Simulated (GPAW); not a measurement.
**CsI: plasmons and their dispersion**

What would EELS show for CsI at finite q?

Program: GPAW 26.7.0. Level of theory: DFT, PBE, plane-wave PAW (GPAW data sets), scalar-relativistic, RPA, finite momentum transfer. Results are calculated unless marked as measured.

**1. Starting point**

The structure is cubic, space group Pm-3m (No. 221). Conventional cell: a = 4.567 Å, b = 4.567 Å, c = 4.567 Å, α = 90.00°, β = 90.00°, γ = 90.00°. Nearest to Cs lie 8 I at 3.95 Å. Nearest to I lie 8 Cs at 3.95 Å. Farther neighbours and most contacts between anions are not listed.

**2. Ground state**

First the ground state: is it a metal or has it a gap?

This step: DFT, PBE, plane-wave PAW (GPAW data sets), scalar-relativistic, ground state (GPAW 26.7.0).

gs.py

```python
from ase import Atoms
from ase.dft.bandgap import bandgap
from gpaw import GPAW, PW, FermiDirac

atoms = Atoms(['Cs', 'I'],
              cell=[[4.566700000000, 0.000000000000, 0.000000000000],
                    [0.000000000000, 4.566700000000, 0.000000000000],
                    [0.000000000000, 0.000000000000, 4.566700000000]],
              scaled_positions=[[0.000000000000, 0.000000000000, 0.000000000000],
                                [0.500000000000, 0.500000000000, 0.500000000000]],
              pbc=[True, True, True])
atoms.calc = GPAW(mode=PW(500), xc='PBE', kpts={'size': (5, 5, 5), 'gamma': True},
                  occupations=FermiDirac(0.05), maxiter=150, txt='gs.txt')
print('energy (eV)', atoms.get_potential_energy())
print('Fermi level (eV)', atoms.calc.get_fermi_level())
print('valence electrons', atoms.calc.get_number_of_electrons())
print('gap (eV)', bandgap(atoms.calc, output=None)[0])
print('direct gap (eV)', bandgap(atoms.calc, direct=True, output=None)[0])
atoms.calc.write('gs.gpw')
```

On the command line:

```sh
OMP_NUM_THREADS=1 python gs.py
```

Numbers of over 12 decimals in the logs are rounded to 6 here.

The log of the run:

```text
__  _  _
 | _ |_)|_||  |
 |__||  | ||/\| - 26.7.0

Versions:
  Python: 3.12.14
  ASE:    3.29.0
  Numpy:  2.5.5
  Scipy:  1.18.1
  Libxc:  7.0.0

Input parameters:
  mode=PW(ecut=500.0),
  kpts=MonkhorstPack(size=(5, 5, 5), gamma=True),
  maxiter=150,
  occupations=Occupations(name='fermi-dirac', width=0.05, fixmagmom=False),
  xc=XC(name='PBE')

Diagonalizing LCAO Hamiltonian
Converting LCAO to pw mode
[...]
|          7 |         2.504 |     2.000 |
|          8 |         6.485 |     0.000 |

Gap: 3.938 eV
Transition (v -> c):
  (s=0, k=7, n=7, [0.40, 0.40, 0.00]) -> (s=0, k=0, n=8, [0.00, 0.00, 0.00])
Direct/indirect transitions are different
Direct gap: 3.981 eV
Transition at: (s=0, k=0, n=7, [0.00, 0.00, 0.00])

--- standard output ---
energy (eV) -5.394460
Fermi level (eV) 4.261369
valence electrons 16.0
gap (eV) 3.938014
direct gap (eV) 3.980629
[key lines of the parts left out:]
Converged in 8 steps
Free energy:      -5.394460
dipole moment: (-25.684085, -25.684085, -25.684085)  # |e|*Ang
```

Elapsed: 4.6 s, on 1 thread of Arm Neoverse V1, shared host; peak memory 0.14 GiB.

Numbers from this step:

- energy: -5.394 eV
- Fermi energy: 4.261 eV
- gap on the k-mesh: 3.938 eV
- direct gap on the mesh: 3.981 eV
- electrons: 16

There is a gap, 3.94 eV on this mesh (points off the mesh can give less).

**3. Bands for the response**

At the fixed density, many empty bands are solved on the mesh of the response, since the spectrum sums over them.

This step: DFT, PBE, plane-wave PAW (GPAW data sets), scalar-relativistic, bands at fixed density (GPAW 26.7.0).

nscf.py

```python
from ase.dft.bandgap import bandgap
from gpaw import GPAW, FermiDirac

calc = GPAW('gs.gpw').fixed_density(kpts={'size': (8, 8, 8), 'gamma': True}, nbands=59, convergence={'bands': 53},
                                    occupations=FermiDirac(0.001), txt='nscf.txt')
print('gap (eV)', bandgap(calc, output=None)[0])
print('direct gap (eV)', bandgap(calc, direct=True, output=None)[0])
print('top band over the Fermi level (eV)', min(calc.get_eigenvalues(kpt=k)[52] for k in range(len(calc.get_ibz_k_points()))) - calc.get_fermi_level())
calc.write('full.gpw', mode='all')
```

On the command line:

```sh
OMP_NUM_THREADS=1 python nscf.py
```

The log of the run:

```text
Diagonalizing LCAO Hamiltonian
Converting LCAO to pw mode
convergence criteria:
- Maximum integral of absolute [eigenst]ate change: 4e-08 eV^2 / valence electron
maximum number of iterations: 150

SCF iterations
|iter     |      energy | eigst |  dens |
|iter:   1||             | +3.95 |       |
|iter:   2||             | +2.67 |       |
|iter:   3||             | +1.62 |       |
[...]
|iter:  15||             | -6.92 |       |
|iter:  16||             | -7.17 |       |
|iter:  17||             | -7.40c|       |
SCF steps: 17
  __  _  _
 | _ |_)|_||  |
 |__||  | ||/\| - 26.7.0

Versions:
  Python: 3.12.14
  ASE:    3.29.0
  Numpy:  2.5.5
  Scipy:  1.18.1
  Libxc:  7.0.0

Input parameters:
  mode=PW(ecut=500.0),
  convergence={'bands': 53},
  gpts=array([24, 24, 24]),
  kpts=MonkhorstPack(size=(8, 8, 8), gamma=True),
  maxiter=150,
  nbands=59,
  occupations=Occupations(name='fermi-dirac', width=0.001, fixmagmom=False),
  parallel={},
  xc=XC(name='PBE')

--- standard output ---
gap (eV) 3.892541
direct gap (eV) 3.980629
top band over the Fermi level (eV) 28.694280
```

Wall time 2 min (1 thread); peak memory 0.24 GiB.

Numbers from this step:

```
gap on the k-mesh : 3.893 eV
```

**4. Loss at finite momentum**

At finite momentum transfer the loss function −Im 1/ε shows plasmons and single-particle transitions.

This step: DFT, PBE, plane-wave PAW (GPAW data sets), scalar-relativistic, RPA, finite momentum transfer (GPAW 26.7.0).

eels.py

```python
import numpy as np
from gpaw.response.df import DielectricFunction

df = DielectricFunction('full.gpw', frequencies={'type': 'nonlinear', 'domega0': 0.03, 'omega2': 8},
                        ecut=60,
                        eta=0.1,
                        nbands=53,
                        txt='df.txt')
for i, q_c in enumerate([[0.1250000000, 0.0000000000, 0.0000000000], [0.2500000000, 0.0000000000, 0.0000000000], [0.5000000000, 0.0000000000, 0.0000000000]]):
    df.get_eels_spectrum(xc='RPA', q_c=np.array(q_c), filename=f'eels_{i}.csv')
```

On the command line:

```sh
OMP_NUM_THREADS=1 python eels.py
```

The log of the run:

```text
Using integrator: PointIntegrator
NonLinearFrequencyDescriptor(from 0.000 to 53.918 eV, 475 points)
Nonperiodic BCs:  [False False False]
Using integrator: PointIntegrator
NonLinearFrequencyDescriptor(from 0.000 to 53.918 eV, 475 points)
Nonperiodic BCs:  [False False False]

Calculating chi0 body with:
    Ground state adapter containing:
    Number of spins: 1
    Number of kpoints: 512
    Number of irreducible kpoints: 35
    Number of completely occupied states: 8
    Number of partially occupied states: 8

    Linear response parametrization:
    q_c: [0.125, 0.0, 0.0]
    Number of frequency points: 475
    Planewave cutoff: 60.0
    Number of bands: 53
    Number of planewaves: 90
    Broadening (eta): 0.1

Integrating chi0 body.

Symmetries of q_c:
    Direct symmetries (Uq -> q): 8
    Indirect symmetries (TUq -> q): 0
In total 8 allowed symmetries.

120 groups of equivalent kpoints. 76.5625% reduction.

Integral kind: spectral function
```

The job ended after 44 s (1 thread; peak memory 0.47 GiB).

Numbers from this step:

* centre of weight of the strongest loss peak in the window: 20.30 eV

The loss function −Im 1/ε(q,E) has structure finer than the step of the table below, so its rows give means over 1 eV, whole bins alone (the curve runs from 0 to 28.5 eV). Peaks (eV: height): q = 0.17 Å⁻¹ 9.1: 0.768, 16.2: 1.27, 19.7: 1.57, 20.4: 1.55, 23.6: 0.952; q = 0.34 Å⁻¹ 9.0: 0.851, 16.5: 1.15, 19.7: 1.40, 20.6: 1.37, 23.6: 0.965; q = 0.69 Å⁻¹ 9.0: 0.730, 17.2: 0.950, 20.8: 1.22, 23.7: 0.967.

The momentum lies along (1.00, 0.00, 0.00); shown as far as the bands summed reach, 29 eV. Table of loss function −Im 1/ε(q,E) by energy loss; means over each step:

| energy loss (eV) | q = 0.17 Å⁻¹ | q = 0.34 Å⁻¹ | q = 0.69 Å⁻¹ |
| --- | --- | --- | --- |
| 1 | 8.2e-4 | 7.5e-4 | 5.8e-4 |
| 2 | 0.00181 | 0.00162 | 0.00125 |
| 3 | 0.00332 | 0.00286 | 0.00212 |
| 4 | 0.0110 | 0.00588 | 0.00370 |
| 5 | 0.0514 | 0.0356 | 0.0123 |
| 6 | 0.143 | 0.119 | 0.0588 |
| 7 | 0.218 | 0.183 | 0.134 |
| 8 | 0.296 | 0.264 | 0.195 |
| 9 | 0.677 | 0.673 | 0.532 |
| 10 | 0.433 | 0.401 | 0.366 |
| 11 | 0.335 | 0.332 | 0.277 |
| 12 | 0.423 | 0.409 | 0.344 |
| 13 | 0.568 | 0.545 | 0.466 |
| 14 | 0.625 | 0.596 | 0.527 |
| 15 | 0.683 | 0.675 | 0.621 |
| 16 | 0.884 | 0.866 | 0.719 |
| 17 | 0.938 | 0.910 | 0.880 |
| 18 | 0.788 | 0.795 | 0.801 |
| 19 | 0.951 | 0.952 | 0.819 |
| 20 | 1.36 | 1.26 | 1.07 |
| 21 | 1.17 | 1.20 | 1.11 |
| 22 | 0.879 | 0.879 | 0.856 |
| 23 | 0.789 | 0.763 | 0.769 |
| 24 | 0.833 | 0.844 | 0.886 |
| 25 | 0.720 | 0.738 | 0.774 |
| 26 | 0.629 | 0.647 | 0.683 |
| 27 | 0.671 | 0.682 | 0.723 |
| 28 | 0.541 | 0.543 | 0.538 |

**5. What came out**

```json
{
 "centre of weight of the strongest loss peak in the window (loss at finite momentum, q = 0.17 per Å)": "20.3 eV"
}
```

At q = 0.17 Å⁻¹ the loss function has distinct maxima near 16.3 eV, 19.7 eV, 20.5 eV and 23.6 eV. Loss at finite momentum: the centre of weight of the main loss peak, taken over the points above half height, moves from 20.3 eV at q = 0.17 Å⁻¹ to 21.0 eV at 0.69 Å⁻¹. Heights and fine structure depend on the k-mesh and the broadening typed. Spin-orbit coupling is left out although heavy atoms are present. The window ends at 29 eV, and stronger loss can lie above it. Excitons are missing, and the PBE gap sets the onset of loss too low as a rule.

[Machine, clock and banner lines and Python warnings are left out of the logs.]

[Logs are printed without paths, hosts, clocks, repeated set-up lines and the standing remarks that a program may print on its own settings, such as how far it seeks lower states.]

[Hosts, paths, dates, database ids (printed as entryN), source tags and the programs' standing remarks are cut or masked in the printed files.]
